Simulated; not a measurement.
# Monolayer H-MoTe2, strain +4 %: surface electronic structure

Wanted: the bands by layer, the work function or ionisation potential, and valence spectra of monolayer H-MoTe2, strain +4 %. Spin–orbit coupling is left out of the bands unless a step names it.

Calculated with an electronic-structure code; DFT, PBEsol, plane-wave PAW, scalar-relativistic; PAW set soft_1.

### Step 1. The structure

It takes space group P6_3/mmc (No. 194, hexagonal). Conventional cell: a = 3.518 Å, b = 3.518 Å, c = 13.974 Å, α = 90.00°, β = 90.00°, γ = 120.00°. Nearest to Te lie 3 Mo at 2.72 Å. Mo has 6 Te at 2.72 Å nearest. Farther neighbours and most contacts between anions are not listed.

Structure file:

```cif
data_structure
_symmetry_space_group_name_H-M 'P 1'
_symmetry_Int_Tables_number 1
_cell_length_a 3.5182
_cell_length_b 3.5182
_cell_length_c 13.9736
_cell_angle_alpha 90.000
_cell_angle_beta 90.000
_cell_angle_gamma 120.000
_cell_volume 149.79
loop_
_atom_site_label
_atom_site_type_symbol
_atom_site_fract_x
_atom_site_fract_y
_atom_site_fract_z
_atom_site_occupancy
Te1 Te 0.66667 0.33333 0.37900 1
Te2 Te 0.33333 0.66667 0.87900 1
Te3 Te 0.66667 0.33333 0.12100 1
Te4 Te 0.33333 0.66667 0.62100 1
Mo5 Mo 0.66667 0.33333 0.75000 1
Mo6 Mo 0.33333 0.66667 0.25000 1
```

### Step 2. The crystal that the slab is cut from

The crystal itself, as given and without relaxation, is the reference for what the surface changes.

Input file input.yaml:

```yaml
crystal:
  lattice:
    - [3.5182, 0.0, 0.0]
    - [-1.7591, 3.0468505756, 0.0]
    - [0.0, 0.0, 13.9736]
  atoms:
    - { symbol: Te, position: [0.6666666667, 0.3333333333, 0.379] }
    - { symbol: Te, position: [0.3333333333, 0.6666666667, 0.879] }
    - { symbol: Te, position: [0.6666666667, 0.3333333333, 0.121] }
    - { symbol: Te, position: [0.3333333333, 0.6666666667, 0.621] }
    - { symbol: Mo, position: [0.6666666667, 0.3333333333, 0.75] }
    - { symbol: Mo, position: [0.3333333333, 0.6666666667, 0.25] }
kpoints:
  mp_grid: { grid: [12, 12, 2] }
scf:
  occupations: { method: fermi_dirac, width: 0.02 }
  n_extra_bands: 12
hamiltonian:
  xc: pbesol
  pseudopotentials: { kind: paw, paw: { folder: soft_1 }, xc_functional: pbe }
output:
  forces: true
  stress: true
  dos:
    projected: true
    de: 0.05
    e_range: [-30, 12]
    nscf_kmesh: { grid: [12, 12, 4] }
```

Command:

```bash
$ dft run input.yaml --threads 4 --pin off --max-ram 11264MiB --backend cpu --events-out ev --progress --plain --runs-dir out
```

Numbers of over 12 decimals in the logs are rounded to 6 here.

The program printed:

```text
scf.n_extra_bands = 12 over 46 filled bands (N_el = 92.0): the run solves 58 bands
Engine: dft, aarch64-unknown-linux-gnu
Pseudopotentials: kind: paw
Pseudopotential: Te, paw, valence charge 16, recommended cutoff 420 eV (normal), soft_1/Te.paw
Pseudopotential: Mo, paw, valence charge 14, recommended cutoff 420 eV (normal), soft_1/Mo.paw
Functional definition: PBEsol
  exchange = pbesol_x
  correlation = pbesol_c
Crystal: 6 atoms, lattice volume = 149.789 Å³
Basis set: ecut = 420 eV, 2909 PW (Γ), exchange–correlation on 48×48×192 points (8 copies of the dense FFT grid, shifted against one another)
Bands: 58, of which v1, the nominal top of the filled ones, is band 46 counted from 1 (45 counted from 0)
Symmetry: 24 space group operations
Space group: P63/mmc (ITA 194), of the structure as read, at distance tolerance 5.3e-5 Å
k-points: 38 of 288
Non-local potential: Te, projectors of the file, l = 0: 2, l = 1: 2, l = 2: 2, l = 3: 1
Non-local potential: Mo, projectors of the file, l = 0: 3, l = 1: 2, l = 2: 2, l = 3: 1
PAW form: soft (Blöchl's): semilocal exchange-correlation on the pseudo side does not see the compensation charge
PAW frozen core: Te, regenerated for the run's functional, and the local potential with it (the file was generated under x = pbe(κ = 0.804, μ = 0.219515), c = pbe(β = 0.066725))
PAW frozen core: Mo, regenerated for the run's functional, and the local potential with it (the file was generated under x = pbe(κ = 0.804, μ = 0.219515), c = pbe(β = 0.066725))
PAW one-centre angular grid: Te, 590 points (default); XC on 64 Gauss nodes
PAW one-centre angular grid: Mo, 590 points (default); XC on 64 Gauss nodes
Initial density: superposition of atomic densities (chi_scale 0.1, normalization cell, long waves kept (reshape's long-wave potential 0.01 eV rms))
Initial wavefunctions: pseudopotential atomic-orbital guess
Functional: x = pbesol(κ = 0.804, μ = 0.123457), c = pbesol(β = 0.046)
SCF iter   1: F=—  HF=-37404.791636 eV  |F-HF|=—  |Δ(HF+E_count)|=         —  Δρ=5.69e-2  dr2=7.02e0  ethr=3.10e-3  ⟨swp⟩=7.3  Hψ=8898  notcnv=0  defer=3
preconditioner: auto → Resta (q_TF=auto, 2.515 Å⁻¹)  ε∞=5.6  [insulator: Δε(μ)=0.733 eV  Ē_g=8.450 eV  σ=0.020 eV  W_gap=1.00  n_scr=52 (ndim 8)  ℏωp=18.2 eV  f_vac=0.007  D(μ)=0.00/eV (n_scr^D=0)  ε∞_Penn≈5.6]
SCF iter   2: F=—  HF=-37403.538799 eV  |F-HF|=—  |Δ(HF+E_count)|=    1.25e0  Δρ=2.99e-2  dr2=1.84e0  ethr=3.10e-3  ⟨swp⟩=2.0  Hψ=3127  notcnv=0  defer=181
SCF iter   3: F=—  HF=-37403.127605 eV  |F-HF|=—  |Δ(HF+E_count)|=   4.11e-1  Δρ=3.93e-3  dr2=2.09e-2  ethr=2.00e-3  ⟨swp⟩=2.2  Hψ=2871  notcnv=0  defer=181
SCF iter   4: F=—  HF=-37403.126902 eV  |F-HF|=—  |Δ(HF+E_count)|=   7.03e-4  Δρ=1.19e-3  dr2=3.53e-3  ethr=2.27e-5  ⟨swp⟩=2.1  Hψ=3554  notcnv=0  defer=181
SCF iter   5: F=—  HF=-37403.126555 eV  |F-HF|=—  |Δ(HF+E_count)|=   3.47e-4  Δρ=2.74e-4  dr2=2.05e-4  ethr=3.84e-6  ⟨swp⟩=2.0  Hψ=2696  notcnv=0  defer=181
SCF iter   6: F=—  HF=-37403.126594 eV  |F-HF|=—  |Δ(HF+E_count)|=   3.85e-5  Δρ=1.19e-4  dr2=3.89e-5  ethr=2.23e-7  ⟨swp⟩=2.0  Hψ=2474  notcnv=0  defer=181
SCF iter   7: F=—  HF=-37403.126618 eV  |F-HF|=—  |Δ(HF+E_count)|=   2.45e-5  Δρ=2.13e-5  dr2=8.87e-7  ethr=4.23e-8  ⟨swp⟩=2.0  Hψ=2595  notcnv=0  defer=181
SCF iter   8: F=—  HF=-37403.126618 eV  |F-HF|=—  |Δ(HF+E_count)|=   3.83e-7  Δρ=8.18e-6  dr2=1.38e-7  ethr=1.09e-10  ⟨swp⟩=13.4  Hψ=11633  notcnv=0
SCF iter   9: F=-37403.126618 eV  HF=-37403.126618 eV  |F-HF|=3.41e-9  |Δ(HF+E_count)|=   1.37e-8  Δρ=1.89e-6  dr2=4.75e-9  ethr=1.09e-10  ⟨swp⟩=4.3  Hψ=7011  notcnv=0
SCF 1 converged in 9 iterations: F = -37403.126618 eV  dr2 = 4.75e-9
  greatest PAW one-centre occupation: 0.998 electrons in one spin orbital (limit 2), on the Mo atom at site 5 (counted from 0), in its partial waves of l = 0
NSCF: frozen V_eff on 57 k-points
SCF converged after 9 iterations
Free energy (F): -37403.126618 eV
Harris-Foulkes:  -37403.126618 eV  (|F-HF|=3.41e-9)
Internal energy: -37403.126618 eV  (E = F + TS)
E sigma→0 (E₀):  -37403.126618 eV
Fermi energy:    12.659899 eV
--- Per-component energies (eV) ---
  E_band       = -1155.086597
  E_kinetic    = 1537.545751
  E_local      = -8849.117090  (includes V_loc(G=0)·N_el)
  E_nonlocal   = 578.100782
  E_hartree    = 4168.536485
  E_xc         = -837.304364
  E_vxc        = -847.223346  (∫ρ·V_xc dr)
  E_paw        = -24686.184854  (= ΣΔE_a)
  E_vpaw       = -1911.469453  (= ΣTr[D̂ρ^β])
  E_aug_tail   = 0.000443  (compensation charges beyond the density's cutoff)
  E_ewald      = -9316.621616
  E_core_change = 1.917845  (= ΣΔE_core)
  E_smearing   = -0.000000  (= −TS)
  E_closure    = 0.000000  (closes the sum)
  Σ components = -37403.126618   (vs F -37403.126618, Δ=0.00e0)
--- Forces (eV/Å), atoms counted from 1 ---
  atom   1  Te     0.00000000    -0.00000000    -0.09072147
  atom   2  Te     0.00000000     0.00000000    -0.09072147
  atom   3  Te     0.00000000    -0.00000000     0.09072147
  atom   4  Te     0.00000000     0.00000000     0.09072147
  atom   5  Mo     0.00000000    -0.00000000     0.00000000
  atom   6  Mo     0.00000000     0.00000000     0.00000000
  max |Σ_I F_I| component: 2.78e-17 eV/Å
--- Stress (GPa, compression-positive) ---
       -1.308867       0.000000       0.000000
       -0.000000      -1.308867       0.000000
        0.000000       0.000000      -0.685807
  P = ⅓ Tr σ = -1.1012 GPa (-11.012 kbar)
--- Band table (eV; the first three rows and the last of 38) ---
  k-point 0: bands = [... 42 lower, 11.2990, 11.2990, 11.9970, 12.3142, 15.2195, 15.2195, 15.3519, 15.3519, ... 8 higher]
  k-point 1: bands = [... 42 lower, 11.2814, 11.2814, 12.2344, 12.2344, 15.2571, 15.2571, 15.2571, 15.2571, ... 8 higher]
  k-point 2: bands = [... 42 lower, 11.2752, 11.2754, 12.1892, 12.2133, 14.8525, 14.9593, 14.9991, 15.1238, ... 8 higher]
  k-point 37: bands = [... 42 lower, 10.3250, 10.3250, 12.0903, 12.0903, 13.2839, 13.2839, 13.9214, 13.9214, ... 8 higher]
```

Run time: 12 s. Hardware: 4 threads of Arm Neoverse V2, shared host; peak memory 0.68 GiB.

The column dr2 measures how far the density is from self-consistency, as an energy; F and HF (Harris–Foulkes) agree once it is small.

Numbers from this step:

| Quantity | Value |
| --- | --- |
| free energy | -37403.1266 eV |
| Fermi energy | 12.66 eV |
| symmetry operations | 24 |
| pressure | -1.101 GPa |
| gap on the k-mesh | 0.7373 eV |
| zero of energy | valence-band maximum |
| share of occupied states in no projected shell | 0.0114 of the occupied states in the window |

Recipe: projected DOS times atomic cross section and asymmetry factor (linear light, 0° from the polarisation), occupied states only, Fermi edge at 300 K, a Lorentzian width of 0.2 eV growing by 0.05 eV per eV of binding energy, and a resolution of 0.15 eV. Curves are cut 10 eV under the photon energy, above any shell that the free atom's threshold puts out of reach, or at the lower edge of the window: 11.2 eV at 21.2 eV, 14.5 eV at 150 eV, 14.5 eV at 1486.7 eV, 14.5 eV at 2150 eV and 14.5 eV at 5414.7 eV. Matrix elements of the solid and inelastic losses aren't modelled, nor non-dipole terms, which matter above 3 keV.

How the area divides among the shells (%):

| shell | 21.2 eV | 150 eV | 1486.7 eV | 2150 eV | 5414.7 eV |
| --- | --- | --- | --- | --- | --- |
| Te 5s | 0.2 | 36.6 | 27.0 | 31.7 | 46.2 |
| Te 5p | 46.3 | 19.6 | 40.5 | 44.9 | 45.4 |
| Mo 5s | 0.0 | 1.9 | 1.1 | 1.3 | 1.8 |
| Mo 4d | 53.4 | 41.8 | 30.9 | 21.8 | 6.4 |

### Step 3. Relaxation

System of this step: Te2Mo. The cell holds 3 atoms: 2 Te and 1 Mo. Its edges and angles: a = 3.659 Å, b = 3.659 Å, c = 18.605 Å, α = 90.0°, β = 90.0°, γ = 120.0°. It derives from Te2Mo. How the cell was made: sheets cut from a layered crystal; 1 sheet; biaxial strain (%): 4. Regions: L1, 1 atom (1 Te); L2, 1 atom (1 Mo); L3, 1 atom (1 Te). Vacuum lies along c.

The cut or typed positions aren't at rest, and spectra shift with geometry, so the relaxation comes first. A dispersion term is on.

Input file input.yaml:

```yaml
crystal:
  lattice:
    - [3.658928, 0.0, 0.0]
    - [-1.829464, 3.168724599, 0.0]
    - [0.0, 0.0, 18.6051888]
  atoms:
    - { symbol: Te, position: [0.666666667, 0.333333333, 0.596886649] }
    - { symbol: Mo, position: [0.333333333, 0.666666667, 0.5] }
    - { symbol: Te, position: [0.666666667, 0.333333333, 0.403113351] }
kpoints:
  mp_grid: { grid: [6, 6, 1] }
scf:
  occupations: { method: fermi_dirac, width: 0.02 }
  n_extra_bands: 8
hamiltonian:
  xc: pbesol
  pseudopotentials: { kind: paw, paw: { folder: soft_1 }, xc_functional: pbe }
  dispersion: d3bj
output:
  forces: true
  write_potential: true
  volumetric_format: []
relax:
  f_tol: 0.03
  max_steps: 45
```

The program printed:

```text
[...]
Crystal: 3 atoms, lattice volume = 215.711 Å³
Basis set: ecut = 420 eV, 4155 PW (Γ), exchange–correlation on 50×50×250 points (8 copies of the dense FFT grid, shifted against one another)
Bands: 31, of which v1, the nominal top of the filled ones, is band 23 counted from 1 (22 counted from 0)
Symmetry: 12 space group operations
[...]
k-points: 7 of 36 (time reversal used)
[...]
SCF iter   1: F=—  HF=-18703.086483 eV  |F-HF|=—  |Δ(HF+E_count)|=         —  Δρ=3.34e-2  dr2=3.62e0  ethr=3.10e-3  ⟨swp⟩=9.9  Hψ=1171  notcnv=0
[...]
SCF iter   7: F=-18702.239336 eV  HF=-18702.239334 eV  |F-HF|=1.64e-6  |Δ(HF+E_count)|=   2.78e-5  Δρ=2.46e-5  dr2=1.93e-6  ethr=4.89e-8  ⟨swp⟩=13.0  Hψ=1953  notcnv=0
SCF 1 converged in 7 iterations: F = -18702.239336 eV  dr2 = 1.93e-6
[...]
relax step   1: F+E_penalty+E_count = -18702.23933579 eV  Δ(F+E_penalty+E_count) = +0.000e0 eV  max|allowed force component| = 8.400e-1 eV/Å  Δτ_max = 0.0000 Å  (7 SCF iters, dr2 threshold 2.25e-5 eV, accepted)
[...]
iter 1 solved again at ethr=5.06e-4 eV; its pass at ethr=3.10e-3 eV (dr2=2.33e-1 eV) is discarded
[...]
SCF iter   6: F=-18702.026996 eV  HF=-18702.026995 eV  |F-HF|=1.21e-6  |Δ(HF+E_count)|=   1.75e-5  Δρ=2.24e-5  dr2=1.39e-6  ethr=6.24e-8  ⟨swp⟩=12.9  Hψ=1633  notcnv=0
SCF 2 converged in 6 iterations: F = -18702.026996 eV  dr2 = 1.39e-6
[...]
relax step   2: F+E_penalty+E_count = -18702.02699647 eV  Δ(F+E_penalty+E_count) = +2.123e-1 eV  max|allowed force component| = 2.198e0 eV/Å  Δτ_max = 0.1939 Å  (6 SCF iters, dr2 threshold 4.41e-5 eV, rejected (line search))
SCF iter   1: F=—  HF=-18702.312173 eV  |F-HF|=—  |Δ(HF+E_count)|=         —  Δρ=6.37e-3  dr2=1.34e-1  ethr=2.64e-3  ⟨swp⟩=6.0  Hψ=707  notcnv=0
[...]
SCF iter   8: F=-18702.293614 eV  HF=-18702.293614 eV  |F-HF|=1.64e-9  |Δ(HF+E_count)|=   8.93e-8  Δρ=2.18e-6  dr2=1.50e-8  ethr=2.17e-10  ⟨swp⟩=11.0  Hψ=1479  notcnv=0
SCF 3 converged in 8 iterations: F = -18702.293614 eV  dr2 = 1.50e-8
relax step   3: F+E_penalty+E_count = -18702.29361371 eV  Δ(F+E_penalty+E_count) = -5.428e-2 eV  max|allowed force component| = 1.464e-1 eV/Å  Δτ_max = 0.0541 Å  (8 SCF iters, accepted)
[...]
relax step   4: F+E_penalty+E_count = -18702.29513154 eV  Δ(F+E_penalty+E_count) = -1.518e-3 eV  max|allowed force component| = 1.642e-2 eV/Å  Δτ_max = 0.0116 Å  (5 SCF iters, dr2 threshold 1.34e-6 eV, accepted)
[...]
SCF iter   2: F=-18702.295132 eV  HF=-18702.295132 eV  |F-HF|=7.23e-9  |Δ(HF+E_count)|=   1.53e-5  Δρ=4.25e-6  dr2=7.81e-8  ethr=2.17e-10  ⟨swp⟩=8.7  Hψ=1285  notcnv=0
SCF 5 converged in 2 iterations: F = -18702.295132 eV  dr2 = 7.81e-8
relax step   5: F+E_penalty+E_count = -18702.29513153 eV  Δ(F+E_penalty+E_count) = +1.218e-8 eV  max|allowed force component| = 1.650e-2 eV/Å  Δτ_max = 0.0000 Å  (2 SCF iters, accepted)
NSCF: frozen V_eff on 7 k-points
the band table was solved once a step of the walk had ended and its energy, with any forces and stress, was formed, with the checks that follow a solve (1464 applications of the Hamiltonian). They found nothing against the state; the energy, forces and stress were not computed again (output.eigenvalues in the input reference)
SCF converged after 2 iterations
Free energy (F): -18702.295132 eV
[...]
Internal energy: -18702.295132 eV  (E = F + TS)
E sigma→0 (E₀):  -18702.295132 eV
Fermi energy:    1.234682 eV
[...]
--- Forces (eV/Å), atoms counted from 1 ---
  atom   1  Te    -0.00000000     0.00000000     0.01650237
  atom   2  Mo     0.00000000    -0.00000000     0.00000000
  atom   3  Te    -0.00000000     0.00000000    -0.01650237
  max |Σ_I F_I| component: 3.93e-17 eV/Å
--- Band table (eV; the first three rows and the last of 7) ---
  k-point 0: bands = [... 19 lower, -0.3354, -0.1807, -0.1807, 0.7870, 3.7120, 3.7120, 4.0406, 4.0406, ... 4 higher]
  k-point 1: bands = [... 19 lower, -0.7554, -0.5867, 0.2523, 0.5883, 2.9000, 2.9750, 3.4100, 4.0348, ... 4 higher]
  k-point 2: bands = [... 19 lower, -1.2198, -0.2123, -0.1256, 0.0615, 2.4272, 2.4746, 3.5367, 4.4328, ... 4 higher]
  k-point 6: bands = [... 19 lower, -2.0517, -1.7451, -0.5667, 0.8195, 1.6480, 3.0440, 3.2274, 4.7426, ... 4 higher]
--- Relaxed structure (5 steps of the walk, 4 accepted, 0 SCFs on fresh bases) ---
  F+E_penalty+E_count = -18702.29513153 eV   max|allowed force component| = 1.650e-2 eV/Å
  atoms:
    - { symbol: Te, position: [0.666667, 0.333333, 0.593356] }
    - { symbol: Mo, position: [0.333333, 0.666667, 0.5] }
    - { symbol: Te, position: [0.666667, 0.333333, 0.406644] }
```

Run time: 3.9 s. Hardware: 4 threads; peak memory 0.56 GiB.

Relaxation path:

| step | energy less that of the first step (eV) | largest force component (eV/Å) |
| --- | --- | --- |
| 1 | 0.0000 | 0.8400 |
| 2 | 0.2123 | 2.1980 |
| 3 | -0.0543 | 0.1464 |
| 4 | -0.0558 | 0.0164 |
| 5 | -0.0558 | 0.0165 |

Relaxation step 2 was tried and not accepted.

Forces are held to the 12 operations that the run works with; a distortion that breaks them can't arise in this run.

The atoms that moved most (Å):

| atom | dx | dy | dz | length |
| --- | --- | --- | --- | --- |
| Te1 | 0.000 | 0.000 | -0.066 | 0.066 |
| Te3 | 0.000 | 0.000 | 0.066 | 0.066 |

Final coordinates:

```xyz
3
Lattice="3.6589 0.0000 0.0000 -1.8295 3.1687 0.0000 0.0000 0.0000 18.6052" Properties=species:S:1:pos:R:3
Te    1.8295    1.0562   11.0395
Mo    0.0000    2.1125    9.3026
Te    1.8295    1.0562    7.5657
```

A gap read on the k-mesh alone can miss the band edges.

Numbers from this step:

```yaml
free_energy: -18702.2951 eV
fermi_energy: 1.235 eV
symmetry_operations: 12
gap_on_the_k_mesh: 0.8286 eV
ionisation_potential_upper_face: 5.163 eV
upper_vacuum_level_less_the_lowest_empty_level_kohn_sham_affinity: 4.335 eV
ionisation_potential_lower_face: 5.163 eV
```

The relaxation ends 19 meV an atom lower, with a largest force component of 0.017 eV/Å.

### Step 4. Layer-resolved bands, DOS and potential

The main run: bands along the zone's path, the projected DOS and the planar potential.

Input file input.yaml:

```yaml
crystal:
  lattice:
    - [3.6589280002, 0.0, 0.0]
    - [-1.8294640001, 3.1687245988, 0.0]
    - [0.0, 0.0, 18.6051888]
  atoms:
    - { symbol: Te, position: [0.6666666667, 0.3333333333, 0.5933559711] }
    - { symbol: Mo, position: [0.3333333333, 0.6666666667, 0.5] }
    - { symbol: Te, position: [0.6666666667, 0.3333333333, 0.4066440289] }
kpoints:
  mp_grid: { grid: [12, 12, 1] }
scf:
  occupations: { method: fermi_dirac, width: 0.02 }
  n_extra_bands: 8
hamiltonian:
  xc: pbesol
  pseudopotentials: { kind: paw, paw: { folder: soft_1 }, xc_functional: pbe }
output:
  forces: true
  write_potential: true
  volumetric_format: []
  dos:
    projected: true
    de: 0.05
    e_range: [-30, 12]
    method: { smearing: { sigma: 0.12, scheme: gaussian } }
  eigenstates:
    kpoints:
      - [0.33333333, 0.33333333, 0.0]
      - [0.31666667, 0.31666667, 0.0]
      - [0.3, 0.3, 0.0]
      - [0.28333333, 0.28333333, 0.0]
      - [0.26666667, 0.26666667, 0.0]
      - [0.25, 0.25, 0.0]
      # [... 40 more points ...]
      - [0.36666667, 0.26666667, 0.0]
      - [0.35, 0.3, 0.0]
    e_range: [-8.0, 6.0]
    unfold:
      supercell_matrix: [[1, 0, 0], [0, 1, 0], [0, 0, 1]]
      layers:
        axis: 3
        edges: [0.191651, 0.429983, 0.467751, 0.532249, 0.570017, 0.808349]
```

The program printed:

```text
[...]
Crystal: 3 atoms, lattice volume = 215.711 Å³
Basis set: ecut = 420 eV, 4155 PW (Γ), exchange–correlation on 50×50×250 points (8 copies of the dense FFT grid, shifted against one another)
Bands: 31, of which v1, the nominal top of the filled ones, is band 23 counted from 1 (22 counted from 0)
Symmetry: 12 space group operations
[...]
k-points: 19 of 144 (time reversal used)
[...]
SCF iter   1: F=—  HF=-18702.103249 eV  |F-HF|=—  |Δ(HF+E_count)|=         —  Δρ=3.23e-2  dr2=3.21e0  ethr=3.10e-3  ⟨swp⟩=10.1  Hψ=3342  notcnv=0
[...]
SCF iter   9: F=-18701.330968 eV  HF=-18701.330968 eV  |F-HF|=6.55e-10  |Δ(HF+E_count)|=   5.08e-8  Δρ=1.23e-6  dr2=5.39e-9  ethr=2.17e-10  ⟨swp⟩=12.4  Hψ=3906  notcnv=0
SCF 1 converged in 9 iterations: F = -18701.330968 eV  dr2 = 5.39e-9
[...]
WARN: The output density's exchange-correlation potential varies sharply where the density is thin. Do not read a vacuum level from v_tot or v_xc, or from such a field of the output density. On a cell that repeats whose density bears no net charge and no dipole along the vacuum's axis use v_es (v_loc + v_h of the components); under efield.dipole_correction with no amplitude use v_es + v_field, which holds any externa [...]
SCF converged after 9 iterations
Free energy (F): -18701.330968 eV
[...]
Internal energy: -18701.330968 eV  (E = F + TS)
E sigma→0 (E₀):  -18701.330968 eV
Fermi energy:    1.236704 eV
[...]
--- Forces (eV/Å), atoms counted from 1 ---
  atom   1  Te    -0.00000000    -0.00000000     0.08324321
  atom   2  Mo    -0.00000000     0.00000000     0.00000000
  atom   3  Te    -0.00000000    -0.00000000    -0.08324321
  max |Σ_I F_I| component: 1.85e-17 eV/Å
--- Band table (eV; the first three rows and the last of 19) ---
  k-point 0: bands = [... 19 lower, -0.3358, -0.1795, -0.1795, 0.7884, 3.7121, 3.7121, 4.0401, 4.0401, ... 4 higher]
  k-point 1: bands = [... 19 lower, -0.7333, -0.2972, 0.1324, 0.7510, 3.3802, 3.5823, 3.8100, 3.8522, ... 4 higher]
  k-point 2: bands = [... 19 lower, -0.7553, -0.5857, 0.2520, 0.5895, 2.8998, 2.9755, 3.4095, 4.0351, ... 4 higher]
  k-point 18: bands = [... 19 lower, -2.0520, -1.7452, -0.5666, 0.8194, 1.6502, 3.0446, 3.2272, 4.7436, ... 4 higher]
```

Wall time 9.5 s (4 threads); peak memory 0.66 GiB; 37 s of CPU time.

This step gave:

```
free energy                                                         : -18701.3310 eV
Fermi energy                                                        : 1.237 eV
gap on the k-mesh                                                   : 0.8308 eV
share of occupied states in no projected shell                      : 0.011 of the occupied states in the window
upper vacuum level less the lowest empty level (Kohn–Sham affinity) : 4.333 eV
```

[end of part 1 of 2]

[Logs are printed without paths, hosts, clocks, repeated set-up lines and the standing remarks that a program may print on its own settings, such as how far it seeks lower states.]

[Hosts, paths, dates, database ids (printed as entryN), source tags and the programs' standing remarks are cut or masked in the printed files.]

[Maps of the electrostatic potential energy from the program leave out the sawtooth potential of an applied field or a dipole correction, so their vacuum need not be flat; work functions include it.]
